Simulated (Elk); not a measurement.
# Optical spectrum of Mg2NCl, level by level

How far do the settings move the optical read-outs of Mg2NCl?

Main program and level: Elk 11.2.3 (patched build); DFT, PBEsol, all-electron APW+lo, Dirac cores, scalar-relativistic bands, independent-particle optical response without local fields.

Most raw output is cut from this account.

## (1) The starting structure

Symmetry: R-3m, No. 166, trigonal system. The conventional cell has a = 3.321 Å, b = 3.321 Å, c = 18.009 Å, α = 90.00°, β = 90.00°, γ = 120.00°. Nearest to Cl lie 6 Mg at 2.76 Å. Nearest to Mg lie 3 N at 2.17 Å and 3 Cl at 2.76 Å and 3 Mg at 2.79 Å. N has 6 Mg at 2.17 Å nearest. Farther neighbours and most contacts between anions are not listed.

## (2) Ground state

The self-consistent density comes first; it also tells whether there is a gap, which decides the occupations and the need for a Drude term.

This step: DFT, PBEsol, all-electron APW+lo, Dirac cores, scalar-relativistic bands, ground state (Elk 11.2.3 (patched build)).

The input, elk.in:

```
tasks
  0
  120

xctype
  22

nempty
  10

lorbcnd
  .true.

rgkmax
  7.0

swidth
  0.0018375

maxscl
  100

epsengy
  1e-05

sppath
  './'

avec
  3.1382050887 1.8118435527 11.3439824624
  -3.1382050887 1.8118435527 11.3439824624
  0.0000000000 -3.6236871055 11.3439824624

atoms
  3
  'Cl.in'
  1
  0.0000000000 0.0000000000 0.0000000000   0.000 0.000 0.000
  'Mg.in'
  2
  0.7771850000 0.7771850000 0.7771850000   0.000 0.000 0.000
  0.2228150000 0.2228150000 0.2228150000   0.000 0.000 0.000
  'N.in'
  1
  0.5000000000 0.5000000000 0.5000000000   0.000 0.000 0.000

ngridk
  7 7 7

vkloff
  0.5000 0.5000 0.5000
```

Launch:

```
$ OMP_NUM_THREADS=2 elk
```

Wall time 42 s (2 threads of Arm Neoverse V1, shared host); peak memory 0.11 GiB; 79 s of CPU time.

This step gave:

```
total energy           : -915.4 Ha
Fermi energy           : 5.487 eV
DOS at the Fermi level : 2.01e-9 states/eV/cell
gap on the k-mesh      : 2.309 eV
direct gap on the mesh : 2.309 eV
```

There is a gap, 2.31 eV on this mesh (points off the mesh can give less), so no carriers' term is needed.

## (3) Independent particles

The spectrum is a sum over vertical transitions between filled and empty bands at the fixed density, so many empty bands are needed.

This step: DFT, PBEsol, all-electron APW+lo, Dirac cores, scalar-relativistic bands, independent-particle optical response without local fields (Elk 11.2.3 (patched build)).

Edit elk.in of step 2 so:

```diff
@@ -1,4 +1,7 @@
 tasks
-  0
-  120
+  121
+
+optcomp
+  1 1
+  3 3
 
@@ -17,9 +20,7 @@
 swidth
-  0.0018375
+  0.0073499
 
-maxscl
-  100
-
-epsengy
-  1e-05
+wplot
+  400 100 0
+  0.0 0.91873
```

Launch:

```
$ OMP_NUM_THREADS=2 elk
```

It took 3.9 s on 2 threads; peak memory 0.05 GiB.

Read-outs, printed or worked out from the files:

```
electronic dielectric constant ε∞, mean over x, y and z (by symmetry where fewer were run) : 4.811
centre of weight of the strongest loss peak in the window                                  : 19.23 eV
```

The Im ε has structure finer than the step of the table below, so its rows give means over 1 eV, whole bins alone (the curve runs from 0 to 24.9 eV). Peaks (eV: height): E ∥ x 5.9: 4.69, 8.6: 6.41, 10.2: 6.14; E ∥ z 5.4: 8.98, 9.8: 5.84.

Sum at mesh points, not converged in k; values under the direct gap are tails of Lorentzian lines. Im ε against photon energy; means over each step:

| photon energy (eV) | E ∥ x | E ∥ z |
| --- | --- | --- |
| 1 | 0.0545 | 0.0466 |
| 2 | 0.427 | 0.125 |
| 3 | 0.804 | 0.555 |
| 4 | 1.47 | 2.37 |
| 5 | 3.33 | 6.09 |
| 6 | 4.13 | 6.72 |
| 7 | 3.68 | 5.22 |
| 8 | 4.67 | 4.21 |
| 9 | 5.69 | 3.46 |
| 10 | 5.20 | 5.28 |
| 11 | 3.94 | 3.54 |
| 12 | 3.08 | 2.53 |
| 13 | 2.28 | 2.14 |
| 14 | 1.51 | 1.05 |
| 15 | 0.957 | 0.637 |
| 16 | 0.639 | 0.574 |
| 17 | 0.564 | 0.446 |
| 18 | 0.406 | 0.395 |
| 19 | 0.351 | 0.396 |
| 20 | 0.291 | 0.397 |
| 21 | 0.239 | 0.304 |
| 22 | 0.235 | 0.282 |
| 23 | 0.258 | 0.283 |
| 24 | 0.243 | 0.215 |

## (4) RPA with local fields

The induced potential is part of this response.

This step: DFT, PBEsol, all-electron APW+lo, Dirac cores, scalar-relativistic bands, RPA, optical limit (Elk 11.2.3 (patched build)).

Edit elk.in of step 3 so:

```diff
@@ -1,3 +1,9 @@
 tasks
-  121
+  320
+
+fxctype
+  1
+
+gmaxrf
+  2
```

Launch:

```
$ OMP_NUM_THREADS=2 elk
```

Wall time 5.6 min (2 threads); peak memory 0.1 GiB; 11 min of CPU time.

This step gave:

| Quantity | Value |
| --- | --- |
| electronic dielectric constant ε∞, mean over x, y and z (by symmetry where fewer were run) | 4.393 |
| centre of weight of the strongest loss peak in the window | 19.07 eV |

The runs together, line E ∥ x. The Im ε, E ∥ x by photon energy; read off at these points:

| photon energy (eV) | base run | RPA with local fields |
| --- | --- | --- |
| 0.0 | 0 | - |
| 1.0 | 0.0508 | 0.0488 |
| 2.0 | 0.325 | 0.325 |
| 3.0 | 0.857 | 0.863 |
| 4.0 | 1.19 | 1.17 |
| 5.0 | 3.37 | 3.24 |
| 6.0 | 4.65 | 4.36 |
| 7.0 | 3.63 | 3.30 |
| 8.0 | 4.96 | 4.12 |
| 8.6 | 6.37 | 4.71 |
| 9.0 | 5.53 | 3.87 |
| 10.0 | 5.34 | 3.48 |
| 10.2 | 6.13 | 4.26 |
| 11.0 | 4.07 | 3.42 |
| 12.0 | 3.24 | 2.51 |
| 13.0 | 2.13 | 2.18 |
| 14.0 | 1.48 | 1.79 |
| 15.0 | 0.938 | 1.27 |
| 16.0 | 0.615 | 0.803 |
| 17.0 | 0.521 | 0.692 |
| 18.0 | 0.394 | 0.483 |
| 19.0 | 0.339 | 0.441 |
| 20.0 | 0.288 | 0.331 |
| 21.0 | 0.242 | 0.288 |
| 22.0 | 0.222 | 0.236 |
| 23.0 | 0.260 | 0.259 |
| 24.0 | 0.230 | 0.343 |

ε∞ goes from 4.81 to 4.39 and the centre of weight of the strongest loss peak goes from 19.2 to 19.1 eV, at 8.2 times the base run's time with the bands' step included (this step alone took 5.6 min, against 3.9 s).

## (5) RPA-bootstrap kernel with scissors of 1.5 eV

The RPA-bootstrap kernel takes its long-range strength once from the RPA dielectric constant, with no iteration.

This step: DFT, PBEsol, all-electron APW+lo, Dirac cores, scalar-relativistic bands, linear-response TDDFT with the rbo kernel, optical limit (Elk 11.2.3 (patched build)).

Edit elk.in of step 4 so:

```diff
@@ -4,3 +4,3 @@
 fxctype
-  1
+  212
 
@@ -32,2 +32,5 @@
 
+scissor
+  0.055124
+
 sppath
```

Launch:

```
$ OMP_NUM_THREADS=2 elk
```

Run time: 5.6 min. Hardware: 2 threads; peak memory 0.11 GiB.

The run ended with an error.

The program's message: “Error(genvfxc): fxctype not defined : 212 0 0”

## (6) What came out

```
electronic dielectric constant ε∞, mean over x, y and z (by symmetry where fewer were run) (independent particles) : 4.81
centre of weight of the strongest loss peak in the window, first axis                                              : 19.2 eV
```

What this shows: ε∞ moves in “RPA with local fields” (-9 %). On the mesh the gap is 2.31 eV and the least direct gap 2.31 eV. In the base spectrum excitons and phonon-assisted transitions are missing, and so are local fields; PBEsol gaps are as a rule too small, which pulls the onset down and ε∞ up. In the base run the sum runs over mesh points 0.32 Å⁻¹ apart with no interpolation, so peaks are partly noise of the mesh and static values carry its error. The mesh is shifted off Γ, so gaps read from it can miss the band edges. Besides steps told in other documents, this task had 1 step that the program refused or didn't finish; those not told in a step above aren't shown.

[Machine, clock and banner lines and Python warnings are left out of the logs.]

[Logs are printed without paths, hosts, clocks, repeated set-up lines and the standing remarks that a program may print on its own settings, such as how far it seeks lower states.]

[Hosts, paths, dates, database ids (printed as entryN), source tags and the programs' standing remarks are cut or masked in the printed files.]
